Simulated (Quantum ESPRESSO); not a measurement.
# Simulated XPS, UPS and emission spectra of AgI, part 9 of 14

What would valence photoemission of AgI look like, and what sets its shape? Spin–orbit coupling is left out of the bands throughout.

Quantum ESPRESSO 7.5; DFT, LDA, plane waves, ultrasoft GBRV pseudopotentials, scalar-relativistic.

So far, gap on the k-mesh (eV): step 2 (the base run: self-consistent run) 1.05; step 6 (scale 1.04) 1.05.

The database entry behind the starting cell differs from later determinations by our own check (about 0.3 % short), so it need not match the best structure at ambient conditions.

### 10. Other settings: self-consistent run

The geometry of step 2 again, with the k-mesh changed.

This step: DFT, LDA, plane waves, ultrasoft GBRV pseudopotentials, scalar-relativistic; changed: K_POINTS = [5, 5, 5] (Quantum ESPRESSO 7.5).

Other settings are tried.

scf.in reads:

```
&control
  calculation = 'scf'
  prefix = 'pes'
  outdir = './tmp'
  pseudo_dir = './pp'
  tprnfor = .true.
  tstress = .true.
/
&system
  ibrav = 0
  nat = 2
  ntyp = 2
  ecutwfc = 40.0
  ecutrho = 200.0
  occupations = 'smearing'
  nbnd = 21
  smearing = 'fd'
  degauss = 0.00147
/
&electrons
  conv_thr = 1.2e-08
  mixing_beta = 0.5
  electron_maxstep = 120
/
ATOMIC_SPECIES
I 126.9045 i_lda_v1.uspp.F.UPF
Ag 107.8682 ag_lda_v1.4.uspp.F.UPF
CELL_PARAMETERS angstrom
 0.000000000 3.236500000 3.236500000
 3.236500000 0.000000000 3.236500000
 3.236500000 3.236500000 0.000000000
ATOMIC_POSITIONS crystal
I 0.750000000 0.750000000 0.750000000
Ag 0.000000000 0.000000000 0.000000000
K_POINTS automatic
5 5 5 0 0 0
```

Started as:

```bash
$ OMP_NUM_THREADS=1 mpirun -n 4 pw.x -nk 4 -in scf.in > scf.out
```

Log:

```text
[banner, memory and clock lines left out]
Program PWSCF v.7.5 starts

          URL

     Message from routine setup:
     using ibrav=0 with symmetry is DISCOURAGED, use correct ibrav instead

     G-vector sticks info

     bravais-lattice index     =            0
     lattice parameter (alat)  =       8.6495  a.u.
     unit-cell volume          =     457.5657 (a.u.)^3
     number of atoms/cell      =            2
     number of atomic types    =            2
     number of electrons       =        26.00
     number of Kohn-Sham states=           21
     kinetic-energy cutoff     =      40.0000  Ry
     charge density cutoff     =     200.0000  Ry
     scf convergence threshold =      1.2E-08
     mixing beta               =       0.5000
     number of iterations used =            8  plain     mixing
     Exchange-correlation=  SLA  PZ   NOGX NOGC
                           (   1   1   0   0   0   0   0)

     celldm(1)=   8.649470  celldm(2)=   0.000000  celldm(3)=   0.000000
     celldm(4)=   0.000000  celldm(5)=   0.000000  celldm(6)=   0.000000

     crystal axes: (cart. coord. in units of alat)
               a(1) = (   0.000000   0.707107   0.707107 )
               a(2) = (   0.707107   0.000000   0.707107 )
               a(3) = (   0.707107   0.707107   0.000000 )

     reciprocal axes: (cart. coord. in units 2 pi/alat)
               b(1) = ( -0.707107  0.707107  0.707107 )
               b(2) = (  0.707107 -0.707107  0.707107 )
               b(3) = (  0.707107  0.707107 -0.707107 )

     PseudoPot. # 1 for I  read from file:
     ./pp/i_lda_v1.uspp.F.UPF
     Pseudo is Ultrasoft + core correction, Zval =  7.0
     Generated by new atomic code, or converted to UPF format
     Using radial grid of  893 points,  6 beta functions with:
                l(1) =   0
                l(2) =   0
                l(3) =   1
                l(4) =   1
                l(5) =   2
                l(6) =   2
     Q(r) pseudized with  8 coefficients,  rinner =    1.500   1.500   1.500
                                                       1.500   1.500

     PseudoPot. # 2 for Ag read from file:
     ./pp/ag_lda_v1.4.uspp.F.UPF
     Pseudo is Ultrasoft + core correction, Zval = 19.0
     Generated by new atomic code, or converted to UPF format
     Using radial grid of  887 points,  6 beta functions with:
                l(1) =   0
                l(2) =   0
                l(3) =   1
                l(4) =   1
                l(5) =   2
                l(6) =   2
     Q(r) pseudized with  6 coefficients,  rinner =    1.300   1.300   1.300
                                                       1.300   1.300

     atomic species   valence    mass     pseudopotential
     I                 7.00   126.90450     I ( 1.00)
     Ag               19.00   107.86820     Ag( 1.00)

     24 Sym. Ops. (no inversion) found

   Cartesian axes

     site n.     atom                  positions (alat units)
         1        I      tau(   1) = (   1.0606602   1.0606602   1.0606602  )
         2        Ag     tau(   2) = (   0.0000000   0.0000000   0.0000000  )

     number of k points=    10  Fermi-Dirac smearing, width (Ry)=  0.0015
                       cart. coord. in units 2pi/alat
        k(    1) = (   0.0000000   0.0000000   0.0000000), wk =   0.0160000
        k(    2) = (   0.1414214   0.1414214  -0.1414214), wk =   0.1280000
        k(    3) = (   0.2828427   0.2828427  -0.2828427), wk =   0.1280000
        k(    4) = (   0.2828427  -0.0000000   0.0000000), wk =   0.0960000
        k(    5) = (   0.4242641   0.1414214  -0.1414214), wk =   0.3840000
        k(    6) = (  -0.1414214  -0.4242641   0.4242641), wk =   0.3840000
        k(    7) = (   0.0000000  -0.2828427   0.2828427), wk =   0.1920000
        k(    8) = (   0.5656854  -0.0000000   0.0000000), wk =   0.0960000
        k(    9) = (   0.0000000  -0.5656854   0.5656854), wk =   0.1920000
        k(   10) = (  -0.1414214  -0.4242641   0.7071068), wk =   0.3840000

     Dense  grid:    22075 G-vectors     FFT dimensions: (  40,  40,  40)

     Smooth grid:    15593 G-vectors     FFT dimensions: (  36,  36,  36)

     Check: negative core charge=   -0.000003

     Initial potential from superposition of free atoms

     starting charge      25.4999, renormalised to      26.0000
     Starting wfcs are   17 randomized atomic wfcs +    4 random wfcs

     per-process dynamical memory:    35.5 Mb

     Self-consistent Calculation

     iteration #  1     ecut=    40.00 Ry     beta= 0.50
     Davidson diagonalization with overlap
     ethr =  1.00E-02,  avg # of iterations =  5.1

     total energy              =    -359.94128628 Ry
     estimated scf accuracy    <       1.04090788 Ry

     iteration #  2     ecut=    40.00 Ry     beta= 0.50
     Davidson diagonalization with overlap
     ethr =  4.00E-03,  avg # of iterations =  2.0

     total energy              =    -360.35213084 Ry
     estimated scf accuracy    <       0.48233588 Ry

     iteration #  3     ecut=    40.00 Ry     beta= 0.50
     Davidson diagonalization with overlap
     ethr =  1.86E-03,  avg # of iterations =  2.0

     total energy              =    -360.41820632 Ry
     estimated scf accuracy    <       0.01132432 Ry

     iteration #  4     ecut=    40.00 Ry     beta= 0.50
     Davidson diagonalization with overlap
     ethr =  4.36E-05,  avg # of iterations =  3.0

     total energy              =    -360.42064425 Ry
     estimated scf accuracy    <       0.00011402 Ry

     iteration #  5     ecut=    40.00 Ry     beta= 0.50
     Davidson diagonalization with overlap
     ethr =  4.39E-07,  avg # of iterations =  6.1

     total energy              =    -360.42066988 Ry
     estimated scf accuracy    <       0.00000445 Ry

     iteration #  6     ecut=    40.00 Ry     beta= 0.50
     Davidson diagonalization with overlap
     ethr =  1.71E-08,  avg # of iterations =  2.0

     total energy              =    -360.42067054 Ry
     estimated scf accuracy    <       0.00000038 Ry

     iteration #  7     ecut=    40.00 Ry     beta= 0.50
     Davidson diagonalization with overlap
     ethr =  1.45E-09,  avg # of iterations =  2.5

     total energy              =    -360.42067064 Ry
     estimated scf accuracy    <       0.00000001 Ry

     iteration #  8     ecut=    40.00 Ry     beta= 0.50
     Davidson diagonalization with overlap
     ethr =  4.97E-11,  avg # of iterations =  3.6

     End of self-consistent calculation

          k = 0.0000 0.0000 0.0000 (  1917 PWs)   bands (ev):

   -85.0644 -48.6427 -48.6427 -48.6427  -7.5547   1.0997   1.0997   1.0997
     2.2611   2.2611   5.4137   5.4137   5.4137   6.4591  11.0366  11.0366
    11.0366  14.0669  15.5749  15.5750  16.2909

          k = 0.1414 0.1414-0.1414 (  1949 PWs)   bands (ev):

   -85.0644 -48.6432 -48.6430 -48.6430  -7.4547   1.0435   1.1640   1.1640
     2.2552   2.2552   4.0353   5.1477   5.1477   7.5892  10.7727  11.4051
    11.4051  14.6211  14.6211  14.7535  16.5965

          k = 0.2828 0.2828-0.2828 (  1943 PWs)   bands (ev):

   -85.0644 -48.6433 -48.6430 -48.6430  -7.2840   1.0881   1.2593   1.2593
     2.2812   2.2812   2.6493   4.7369   4.7369   7.9510  11.5550  11.5550
    12.0166  14.2587  15.6101  15.6101  18.1984

          k = 0.2828-0.0000 0.0000 (  1980 PWs)   bands (ev):

   -85.0644 -48.6434 -48.6434 -48.6434  -7.4215   0.9576   1.2282   1.2282
     2.2072   2.2918   4.1822   4.7411   4.7411   8.1678   9.8414  12.0355
    12.0355  13.0063  15.7864  16.4550  17.4344

          k = 0.4243 0.1414-0.1414 (  1960 PWs)   bands (ev):

   -85.0644 -48.6434 -48.6433 -48.6432  -7.2733   0.9642   1.3426   1.3513
     2.2326   2.3112   3.0344   4.2399   4.3105   8.8537  10.1614  11.7212
    12.5021  14.2586  16.2930  16.4617  18.1310

          k =-0.1414-0.4243 0.4243 (  1974 PWs)   bands (ev):

   -85.0644 -48.6436 -48.6434 -48.6433  -7.2140   1.1771   1.3334   1.3556
     2.2376   2.2698   2.5377   3.8229   4.4276   8.9440  10.7614  12.1997
    12.2760  14.6438  15.3939  16.3644  18.0352

          k = 0.0000-0.2828 0.2828 (  1953 PWs)   bands (ev):

   -85.0644 -48.6434 -48.6432 -48.6431  -7.3300   1.0602   1.2368   1.2435
     2.2240   2.2951   3.3527   4.1098   4.9450   8.6308  10.8221  11.2701
    11.7691  13.9719  15.7178  16.5826  17.0165

          k = 0.5657-0.0000 0.0000 (  1968 PWs)   bands (ev):

   -85.0644 -48.6434 -48.6434 -48.6434  -7.1947   0.7922   1.5368   1.5368
     2.2605   2.3425   3.0149   3.7477   3.7477   8.8755   9.1369  13.2039
    14.2019  14.2019  16.2681  18.3553  18.3553

          k = 0.0000-0.5657 0.5657 (  1942 PWs)   bands (ev):

   -85.0643 -48.6433 -48.6432 -48.6431  -7.1577   0.9300   1.5367   1.6155
     2.3109   2.3932   2.4968   3.3673   3.8212   9.0875   9.9179  13.0549
    13.7272  13.9534  16.1983  17.8964  18.2788

          k =-0.1414-0.4243 0.7071 (  1944 PWs)   bands (ev):

   -85.0643 -48.6434 -48.6432 -48.6431  -7.1798   1.0858   1.3477   1.5604
     2.2400   2.3236   2.7048   3.3853   3.9626   9.7669  10.2744  11.3411
    13.3805  14.3322  16.1029  17.7444  18.2078

     the Fermi energy is     5.9834 ev

!    total energy              =    -360.42067064 Ry
     estimated scf accuracy    <          1.7E-09 Ry
     smearing contrib. (-TS)   =      -0.00000000 Ry
     internal energy E=F+TS    =    -360.42067064 Ry

     The total energy is F=E-TS. E is the sum of the following terms:
     one-electron contribution =    -238.14012239 Ry
     hartree contribution      =     124.89567011 Ry
     xc contribution           =     -76.06154586 Ry
     ewald contribution        =    -171.11467251 Ry

     convergence has been achieved in   8 iterations

     Forces acting on atoms (cartesian axes, Ry/au):

     atom    1 type  1   force =    -0.00000000   -0.00000000    0.00000000
     atom    2 type  2   force =    -0.00000000   -0.00000000    0.00000000

     Total force =     0.000000     Total SCF correction =     0.000000

     Computing stress (Cartesian axis) and pressure

          total   stress  (Ry/bohr**3)                   (kbar)     P=      -24.84
  -0.00016886  -0.00000000  -0.00000000          -24.84       -0.00       -0.00
  -0.00000000  -0.00016886  -0.00000000           -0.00      -24.84       -0.00
  -0.00000000  -0.00000000  -0.00016886           -0.00       -0.00      -24.84

     XML data file, charge density, pseudopotentials, collected wavefunctions

                                        0.00s GPU  (      94 calls)
```

The job ended after 3.8 s (4 MPI ranks of Intel Xeon Platinum 8488C (Sapphire Rapids), shared host).

Residual by cycle:

cycle, log10 residual and a bar from the least value:
```
        1        1.2 ##############################
        2        0.8 #############################
        3       -0.8 #######################
        4       -2.8 ################
        5       -4.2 ############
        6       -5.3 ########
        7       -6.9 ###
        8       -7.6
```

The run finished with changed settings (K_POINTS = [5, 5, 5]); it serves as a test.

(Part 9 of 14 ends here.)

[Logs are printed without paths, hosts, clocks, repeated set-up lines and the standing remarks that a program may print on its own settings, such as how far it seeks lower states.]

[Hosts, paths, dates, database ids (printed as entryN), source tags and the programs' standing remarks are cut or masked in the printed files.]

[Maps of the electrostatic potential energy from the unnamed code leave out the sawtooth potential of an applied field or a dipole correction, so their vacuum need not be flat; work functions include it.]

[Peak lists hold at most the 14 tallest peaks of each spectrum; further lines can be left out.]
